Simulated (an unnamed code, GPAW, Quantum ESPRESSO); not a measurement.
# Monolayer Nb2CS2: surface electronic structure, part 2 of 6

How far below the vacuum do the levels of monolayer Nb2CS2 lie, and where along the normal do they sit?

unnamed code, Quantum ESPRESSO 7.5 and GPAW 26.7.0; DFT, PBEsol, plane-wave PAW, default files, scalar-relativistic (the session's first sound run).

So far, work function, upper face (eV): step 2 (relaxing the atoms) 5.90.

## (3) Bands by layer (continued)

A(k,E), middle over k along the path and E. Zero: Fermi level.

Ten even steps from '_' (0.02 eV⁻¹) to '@' (1.67 eV⁻¹), each cell a mean:
```
::--==++------::__________________..--..______________--==::
______::--____::::______________::::____..::::::::::::::____
....::::--==..__..--..______..--::..::--::::::::--====::....
**++====++**##++====**======++==--++++++++++**####++====++**
::--++**++++++##**==--======--==++==--::--++==--==++==--::::
__::::....::------==++++++++++==------++******++++****++..__
++::__________..::::............::--====--..________..--**++
****==..__________::--::....--====--::__________________::++
__..--++++==--::::::::==++==::..______________________::::__
________..::------------++----::..________________..::..____
________________..::==**==++++------............::..________
____________..::::====------==------====--::::....__________
______....::..::--::..::::::..::::::::::----------::..______
::::::::::::--::::::::______::::::::::..__________..::::::::
%%**++--::....::::::............::::....::::::::::..::--**##
::::--++++++++==::..__________..::------++##%%@@@@@@@@**--::
::==****##**====++++**##%%##**++++++##@@%%******++++==**++::
@@**==--==**##**======------======++==::............::::++@@
::--====--::::--==::..________..========::__________..--==::
__________________::----::------..______::--::..::----..____
______________________......________________..::::..________
____________________________________________________________
```
Columns: k along the path (Å⁻¹) from 0 to 3.03; rows upwards: E (eV) from -7.7 to 4.72.

Peaks of A(k,E) at the labelled points: for each region the eleven nearest the zero at most, each over 6 % of that point's highest, and the highest may be left out; weight and spread sum the levels within three half widths or 0.3 eV, so near peaks share levels. Peaks of the spectral function, the first 40 of 78 rows:

| point | weight on | E (eV) | A (1/eV) | weight near the peak | rms spread of levels (eV) |
| --- | --- | --- | --- | --- | --- |
| K | total | -5.28 | 4.811 | 3 | 0.179 |
| K | total | -4.88 | 4.514 | 4 | 0.214 |
| K | total | -3.36 | 6.84 | 5 | 0.16 |
| K | total | 0.76 | 6.27 | 3 | 0.023 |
| K | total | 2.62 | 4.672 | 3 | 0.154 |
| K | total | 2.9 | 2.965 | 3 | 0.154 |
| K | total | 4.52 | 2.278 | 1 | 0 |
| K | top | -5.28 | 1 | 0.801 | 0.188 |
| K | top | -4.86 | 1.835 | 1.231 | 0.195 |
| K | top | -3.28 | 2.739 | 1.851 | 0.136 |
| K | top | 0.76 | 1.716 | 0.82 | 0.024 |
| K | top | 2.62 | 1.498 | 0.983 | 0.156 |
| K | top | 2.92 | 0.998 | 0.983 | 0.156 |
| K | top | 4.52 | 0.737 | 0.326 | 0 |
| K | middle | -5.28 | 2.809 | 1.398 | 0.102 |
| K | middle | -3.66 | 1.617 | 1.296 | 0.174 |
| K | middle | -3.4 | 1.492 | 1.296 | 0.174 |
| K | middle | 0.78 | 2.833 | 1.356 | 0.022 |
| K | middle | 2.6 | 1.67 | 1.031 | 0.15 |
| K | middle | 2.9 | 0.968 | 1.031 | 0.15 |
| K | middle | 4.52 | 0.8 | 0.348 | 0 |
| Γ | total | -6.54 | 2.175 | 1 | 0 |
| Γ | total | -4.8 | 4.32 | 2 | 0 |
| Γ | total | -3.56 | 2.28 | 1 | 0 |
| Γ | total | -2.04 | 5.543 | 3 | 0.07 |
| Γ | total | -0.9 | 4.6 | 2 | 0 |
| Γ | total | -0.06 | 6.126 | 3 | 0.044 |
| Γ | total | 1.5 | 4.495 | 2 | 0 |
| Γ | total | 2.16 | 2.571 | 1 | 0 |
| Γ | total | 2.86 | 4.422 | 2 | 0 |
| Γ | top | -6.54 | 0.573 | 0.264 | 0 |
| Γ | top | -4.8 | 0.742 | 0.336 | 0 |
| Γ | top | -3.56 | 0.998 | 0.449 | 0 |
| Γ | top | -2.04 | 2.223 | 1.206 | 0.07 |
| Γ | top | -0.9 | 1.191 | 0.499 | 0 |
| Γ | top | -0.04 | 2.307 | 1.13 | 0.041 |
| Γ | top | 1.5 | 1.401 | 0.624 | 0 |
| Γ | top | 2.16 | 0.656 | 0.237 | 0 |
| Γ | top | 2.86 | 1.626 | 0.743 | 0 |
| Γ | middle | -6.54 | 1.027 | 0.472 | 0 |

The DOS has structure finer than the step of the table below, so its rows give means over 0.5 eV, whole bins alone (the curve runs from -15.6 to 4.47 eV). Peaks (eV: height): total -4.53: 7.55, -2.33: 5.39, 2.27: 5.15, 2.88: 7.24; Nb 4d -4.53: 3.09, 1.68: 3.68, 2.27: 3.73, 2.88: 4.98; S 3p -5.22: 1.88, -4.62: 2.23, -3.33: 2.10, -2.23: 3.33; C 2p -5.62: 1.02, -4.53: 2.14, 2.27: 0.468; S 3s -12.32: 3.63.

* holds the states left over by the projection beside any projected weight of its own. DOS against E, zero at the Fermi level; means over each step; 7 of 8 lines; values in states/eV/cell:

```csv
E (eV),total,Nb 4d,S 3p,C 2p,S 3s,C 2s,Nb 5s
-14.5,0,0,0,0,0,0,0
-14.0,0.113,3.6e-4,8.1e-4,3.8e-5,0.0597,0.00420,0.0479
-13.5,0.824,0.0127,0.0110,0.00428,0.511,0.0167,0.258
-13.0,1.82,0.117,0.0416,0.00996,1.29,0.0155,0.326
-12.5,3.97,0.624,0.0662,0.00841,2.99,0.0463,0.202
-12.0,1.27,0.205,0.0138,0.00139,1.01,0.00490,0.0185
-11.5,0.563,0.109,0.00261,0.00114,0.0619,0.291,0.0756
-11.0,3.25,0.760,0.0137,0.00574,0.295,1.78,0.271
-10.5,0.192,0.0393,6.5e-4,1.3e-4,0.0300,0.109,0.00522
-10.0,0,0,0,0,0,0,0
-9.5,0,0,0,0,0,0,0
-9.0,0,0,0,0,0,0,0
-8.5,0,0,0,0,0,0,0
-8.0,0,0,0,0,0,0,0
-7.5,0,0,0,0,0,0,0
-7.0,0.0266,0.0104,0.00596,0.00628,2.1e-4,6.8e-6,0.00352
-6.5,0.827,0.329,0.166,0.207,0.0203,0.00221,0.0923
-6.0,1.57,0.607,0.273,0.455,0.0561,0.00587,0.152
-5.5,2.48,0.876,0.582,0.707,0.0842,0.00562,0.182
-5.0,3.48,1.18,1.27,0.741,0.0426,0.00705,0.169
-4.5,6.30,2.51,1.85,1.66,0.0644,0.0209,0.0544
-4.0,4.28,1.65,1.37,1.03,0.0631,0.0140,0.0259
-3.5,3.35,1.21,1.65,0.306,0.0749,0.0230,0.0184
-3.0,3.64,1.09,2.09,0.227,0.0883,0.0288,0.0318
-2.5,4.43,1.31,2.67,0.203,0.100,0.0315,0.0338
-2.0,4.03,1.08,2.49,0.217,0.0926,0.0399,0.0345
-1.5,1.92,0.574,1.11,0.160,0.0179,0.00727,0.0118
-1.0,1.71,0.719,0.767,0.174,0.00672,0.00472,0.00725
-0.5,1.44,0.745,0.518,0.131,0.00685,0.00410,0.00634
0.0,1.58,0.829,0.568,0.146,0.00276,0.00259,0.00549
0.5,1.37,0.877,0.382,0.0797,0.00215,0.00357,0.00355
1.0,1.64,1.17,0.326,0.0918,0.00440,0.00607,0.00963
1.5,2.80,2.25,0.236,0.180,0.0254,0.00920,0.0235
2.0,4.47,3.30,0.534,0.405,0.0336,0.00949,0.0585
2.5,4.84,3.35,0.924,0.331,0.0531,0.00320,0.0562
3.0,5.38,3.79,1.10,0.262,0.0397,0.00201,0.0538
3.5,1.87,1.20,0.333,0.184,0.0381,0.00257,0.0286
4.0,0.901,0.541,0.127,0.143,0.0217,0.00421,0.0179
```

This run's widths, added to any smearing of the DOS itself: Gaussian 0.6 eV, Lorentzian 0.2 eV. Intensity against binding energy, zero at the Fermi level; values in % of the maximum within 13 eV:

```csv
binding energy (eV),21.2 eV,60 eV,150 eV,1486.7 eV,5950 eV
-1,1.12,1.10,1.26,0.752,0.224
0,12.4,10.8,11.4,8.13,2.00
1,31.8,30.4,35.6,20.4,5.12
2,56.5,62.0,86.3,39.7,12.1
3,59.2,63.1,83.5,41.1,12.6
4,82.6,82.8,75.5,46.6,13.3
5,68.3,69.5,62.9,38.4,12.5
6,30.8,31.8,23.8,18.2,8.18
7,4.60,4.79,3.96,2.92,1.31
8,0.966,1.28,1.23,0.857,0.471
9,0.626,1.23,1.24,0.896,0.609
10,1.05,3.45,3.42,2.29,1.64
11,15.7,61.6,58.6,34.3,22.3
12,-,39.6,48.4,54.3,53.3
13,-,41.1,52.2,59.7,62.6
14,-,5.26,6.67,7.46,8.26
15,-,0.824,0.985,1.01,1.00
```

Maxima picked by a test of local sharpness, so broad peaks and shoulders can be missing; peaks within 0.45 eV of a curve's cut are left out. Valence peaks, by row:

| photon energy (eV) | binding energy (eV) | height (% of the maximum within 13 eV) | main shell | its share (%) |
| --- | --- | --- | --- | --- |
| 21.2 | 4.4 | 100 | Nb 4d | 52.09 |
| 21.2 | 2.35 | 65.71 | Nb 4d | 47.97 |
| 60 | 12.45 | 69.66 | S 3s | 84.78 |
| 60 | 11.05 | 63.1 | C 2s | 76.54 |
| 60 | 4.4 | 100 | C 2p | 40.72 |
| 60 | 2.35 | 71.68 | S 3p | 58.93 |
| 150 | 12.45 | 86.85 | S 3s | 89.81 |
| 150 | 11.05 | 60.08 | C 2s | 75.72 |
| 150 | 4.4 | 84.88 | S 3p | 60.05 |
| 150 | 2.35 | 100 | S 3p | 81.39 |
| 1487 | 12.45 | 100 | S 3s | 88.84 |
| 1487 | 11.1 | 35.18 | C 2s | 40.06 |
| 1487 | 4.4 | 53.81 | Nb 4d | 71.46 |
| 1487 | 2.35 | 46.59 | Nb 4d | 49.94 |
| 5950 | 12.45 | 100 | S 3s | 94.76 |
| 5950 | 11.1 | 23.21 | S 3s | 45.55 |
| 5950 | 4.45 | 15.15 | Nb 4d | 56.03 |
| 5950 | 2.35 | 14.31 | Nb 4d | 35.89 |

The planar mean, electrostatic potential oscillates, so the rows of the table below give means over windows of 1 Å about each position, cut where the curve ends. Its maxima inside the range that stand out by 2 % of the span (Å: eV): 8.2: -5.59, 10.6: -9.68, 12.5: -5.59. Its minima: 7.8: -7.38, 9.2: -18.8, 11.5: -18.8, 12.9: -7.38.

From the Fermi level. Table of planar mean, electrostatic potential by z; means over each step:

z (Å), planar mean, electrostatic potential (eV) and a bar from the least value:
```
        0        5.6 ##############################
        1        5.6 ##############################
        2        5.6 ##############################
        3        5.6 ##############################
        4        5.6 ##############################
        5        5.6 ##############################
        6        5.1 #############################
        7       -1.9 ###################
        8       -6.7 ############
        9      -15.4 
       10      -11.0 ######
       11      -13.4 ###
       12      -12.0 #####
       13       -6.7 ############
       14        1.4 ########################
       15        5.4 ##############################
       16        5.6 ##############################
       17        5.6 ##############################
       18        5.6 ##############################
       19        5.6 ##############################
       20        5.6 ##############################
```

The intensity has structure finer than the step of the table below, so its rows give means over 1 eV, whole bins alone (the curve runs from -15.6 to 1.38 eV). Peaks (eV: height): S K-beta -2.3: 100.0; S K-beta, E along x -4.5: 72.5, -2.3: 90.7; S K-beta, E along y -4.5: 72.5, -2.3: 90.7; S K-beta, E along z -2.2: 119; S L2,3 -12.4: 99.1.

Shapes are the site's partial DOS without matrix elements, which overweights lines from ligand s bands. Table of intensity by emission energy less the core level's binding energy, zero at the Fermi level; means over each step; 7 of 10 lines; values in % of the unpolarised maximum:

```
emission energy less the core level's binding energy (eV)  S K-beta  S K-beta, E along x  S K-beta, E along y  S K-beta, E along z  S L2,3  Nb L-beta2     C K
                                                      -15     0.331                0.326                0.326                0.341   0.182        3.39  0.0265
                                                      -14     0.611                0.609                0.609                0.615    4.51        6.40  0.0757
                                                      -13      1.77                 1.79                 1.79                 1.75    46.4        14.4   0.540
                                                      -12      1.49                 1.28                 1.28                 1.92    42.5        19.9   0.222
                                                      -11      1.01                0.962                0.962                 1.09    6.23        19.5   0.261
                                                      -10     0.963                0.964                0.964                0.961   0.280        12.0  0.0985
                                                       -9      1.32                 1.34                 1.34                 1.28  0.0848        9.48   0.149
                                                       -8      2.18                 2.25                 2.25                 2.04  0.0549        12.7   0.290
                                                       -7      5.80                 6.23                 6.23                 4.93   0.179        24.8    3.46
                                                       -6      18.9                 19.9                 19.9                 16.9    1.87        51.1    28.4
                                                       -5      50.8                 58.9                 58.9                 34.4    1.71        84.4    55.2
                                                       -4      66.1                 64.4                 64.4                 69.6    2.25        96.9    60.5
                                                       -3      85.4                 74.6                 74.6                  107    2.72        83.5    14.7
                                                       -2      83.8                 75.5                 75.5                  100    2.54        68.4    11.9
                                                       -1      38.7                 38.8                 38.8                 38.5   0.301        50.2    10.3
                                                        0      13.9                 12.9                 12.9                 14.9  0.0865        30.2    3.39
```

Sums over each group's atoms; left-over states aren't shared out by site. Site centres, by row:

```
       group  element  shell  occupied states  centre of occupied part (eV)  centre up to the window's top (eV)
     layer 1        S     3s            1.742                        -11.62                              -11.14
     layer 1        S     3p            4.294                        -3.176                              -2.092
     layer 2       Nb     5s           0.5077                        -9.424                              -8.017
     layer 2       Nb     4d            4.018                        -4.447                             -0.9542
     layer 3        C     2s             1.23                        -10.48                              -10.02
     layer 3        C     2p            3.154                        -4.262                              -2.693
 inner group       Nb     5s           0.5077                        -9.424                              -8.017
 inner group       Nb     4d            4.018                        -4.447                             -0.9542
other layers        S     3s            1.742                        -11.62                              -11.14
other layers        S     3p            4.294                        -3.176                              -2.092
```

Shapes are the site's partial DOS without matrix elements, which overweights lines from ligand s bands. Emission peaks, by row:

| line | energy (eV) | height (%) |
| --- | --- | --- |
| S K-beta | -4.35 | 66.05 |
| S K-beta | -2.35 | 100 |
| S K-beta, E along x | -4.5 | 72.57 |
| S K-beta, E along x | -2.35 | 90.94 |
| S K-beta, E along y | -4.5 | 72.57 |
| S K-beta, E along y | -2.35 | 90.94 |
| S K-beta, E along z | -2.25 | 119 |
| S L2,3 | -12.4 | 100 |
| S L2,3 | -11.1 | 9.875 |
| Nb L-beta2 | -11.2 | 20.8 |
| Nb L-beta2 | -4.25 | 100 |
| C K | -5.6 | 41.95 |
| C K | -4.45 | 100 |
| C K | -2.15 | 15.11 |
| C K | -1.2 | 13.1 |
| C K | -0.6 | 9.287 |
| C K, E along x | -5.55 | 47 |
| C K, E along x | -5.3 | 48.77 |
| C K, E along x | -4.5 | 130.9 |
| C K, E along x | -2.2 | 12.16 |
| C K, E along x | -1.15 | 17.88 |
| C K, E along x | -0.6 | 12.8 |
| C K, E along y | -5.55 | 47 |
| C K, E along y | -5.3 | 48.77 |
| C K, E along y | -4.5 | 130.9 |
| C K, E along y | -2.2 | 12.16 |
| C K, E along y | -1.15 | 17.88 |
| C K, E along y | -0.6 | 12.8 |
| C K, E along z | -5.65 | 32.88 |
| C K, E along z | -4.95 | 56.44 |
| C K, E along z | -4 | 111.9 |
| C K, E along z | -2.7 | 19.04 |
| C K, E along z | -2.15 | 21.24 |

The broadened DOS, unweighted empty DOS by E, zero at the Fermi level; read off at these points:

E (eV), broadened DOS, unweighted empty DOS (states/eV/cell) and a bar:
```
    -0.93       0.00 
    -0.72       0.01 
    -0.42       0.11 #
    -0.23       0.39 ##
    -0.03       0.88 #####
     0.17       1.31 #######
     0.47       1.47 ########
     0.68       1.52 ########
     0.88       1.59 #########
     1.18       1.73 ##########
     1.38       2.27 #############
     1.57       3.19 ##################
     1.77       3.97 ######################
     2.08       4.50 #########################
     2.27       4.69 ##########################
     2.48       4.96 ###########################
     2.77       5.42 ##############################
     2.98       4.94 ###########################
     3.17       3.70 ####################
     3.38       2.54 ##############
     3.67       1.70 #########
     3.88       1.29 #######
```

The spectra weight each projected shell by its atomic cross section (Dirac–Hartree–Slater) and angular factor, for linear light with the analyser at 0° from the polarisation. Broadening, on top of any smearing of the DOS itself: a Gaussian of 0.6 eV and a Lorentzian of 0.2 eV plus 0 times the binding energy (full widths), Fermi edge at 20 K. Each atom is damped by exp[−depth/(λ cos θ)], θ = 0° from the normal, λ from the universal curve. Curves are cut 10 eV under the photon energy, above any shell that the free atom's threshold puts out of reach, or at the lower edge of the window: 11.2 eV at 21.2 eV, 15.7 eV at 60 eV, 15.7 eV at 150 eV, 15.7 eV at 1486.7 eV and 15.7 eV at 5950 eV. A star in tables and legends marks shells that hold the states left over by the projection (0.8 % of the filled ones), a stand-in for orbitals that the files don't project on. Dipole terms alone, which is rough above 3 keV; no background, satellites or final-state effects.

Share of each shell in the spectrum's area (%), by photon energy:

```
shell  21.2 eV  60 eV  150 eV  1486.7 eV  5950 eV
 S 3s      0.0   18.1    21.9       36.4     66.7
 S 3p     26.3   28.1    49.5       16.4      6.1
Nb 5s      0.0    0.5     0.7        2.1      7.6
Nb 4d     52.7   23.8    13.9       40.5     15.3
 C 2s      1.5   10.3     8.9        4.1      3.5
 C 2p     19.3   19.2     4.9        0.1      0.0
```

Regions along c: top from 11.4 to 17.1 Å, middle from 9.3 to 11.4 Å. The top region's edge passes close to a layer, so the weights are only a guide.

States with weight above 0.08 nearest the zero at K of the zone, within the window kept, -6.7 to 4.8 eV (levels that the program groups as degenerate share a row):

| E (eV) | weight, total | weight, top | weight, middle |
| --- | --- | --- | --- |
| -4.91 | 1.00 | 0.45 | 0.11 |
| -4.82 | 1.00 | 0.43 | 0.14 |
| -3.67 | 1.00 | 0.20 | 0.61 |
| -3.40 | 2.00 | 0.78 | 0.43 |
| -3.23 | 2.00 | 0.87 | 0.26 |
| 0.73 | 1.00 | 0.33 | 0.35 |
| 0.78 | 2.00 | 0.49 | 1.01 |
| 2.60 | 2.00 | 0.64 | 0.72 |
| 2.93 | 1.00 | 0.34 | 0.31 |
| 4.52 | 1.00 | 0.33 | 0.35 |

States with weight above 0.08 nearest the zero at Γ of the zone, within the window kept, -6.7 to 4.8 eV (levels that the program groups as degenerate share a row):

```
E (eV)  weight, total  weight, top  weight, middle
 -4.79           2.00         0.34            1.33
 -3.56           1.00         0.45            0.10
 -2.07           2.00         0.82            0.36
 -1.92           1.00         0.39            0.22
 -0.90           2.00         0.50            1.00
 -0.12           1.00         0.31            0.38
 -0.03           2.00         0.82            0.36
  1.50           2.00         0.62            0.75
  2.16           1.00         0.24            0.52
  2.87           2.00         0.74            0.51
```

States with weight above 0.08 nearest the zero at M of the zone, within the window kept, -6.7 to 4.8 eV (levels that the program groups as degenerate share a row):

| E (eV) | weight, total | weight, top | weight, middle |
| --- | --- | --- | --- |
| -3.86 | 1.00 | 0.33 | 0.33 |
| -2.34 | 1.00 | 0.45 | 0.11 |
| -2.24 | 1.00 | 0.39 | 0.22 |
| -2.05 | 1.00 | 0.38 | 0.24 |
| -1.28 | 1.00 | 0.39 | 0.23 |
| 1.57 | 1.00 | 0.30 | 0.40 |
| 1.88 | 1.00 | 0.28 | 0.45 |
| 2.58 | 1.00 | 0.31 | 0.38 |
| 2.71 | 1.00 | 0.23 | 0.53 |
| 3.06 | 1.00 | 0.31 | 0.39 |

The largest force component on a free atom is 0.342 eV/Å. The relaxation held a dispersion term that this run leaves out, so the two needn't agree; the term doesn't enter the levels. The work function differs by 0.29 eV from that of the relaxation's coarser mesh, a measure of the mesh error. At the Fermi level the DOS is 2.26 states/eV a cell, and on the broadened curves Nb 4d holds 50 % of the total there.

Run time: 4.2 s on 4 threads of Intel Xeon 6975P-C (Granite Rapids), shared host (unnamed code, SCF, states at listed k-points, fields at the nuclei and DOS, PBEsol, Nb2CS2, 5 atoms, k-mesh 12×12×1, cutoff 420 eV).

[end of part 2 of 6]

[Logs are printed without paths, hosts, clocks, repeated set-up lines and the standing remarks that a program may print on its own settings, such as how far it seeks lower states.]

[Hosts, paths, dates, database ids (printed as entryN), source tags and the programs' standing remarks are cut or masked in the printed files.]

[Maps of the electrostatic potential energy from the unnamed code leave out the sawtooth potential of an applied field or a dipole correction, so their vacuum need not be flat; work functions include it.]
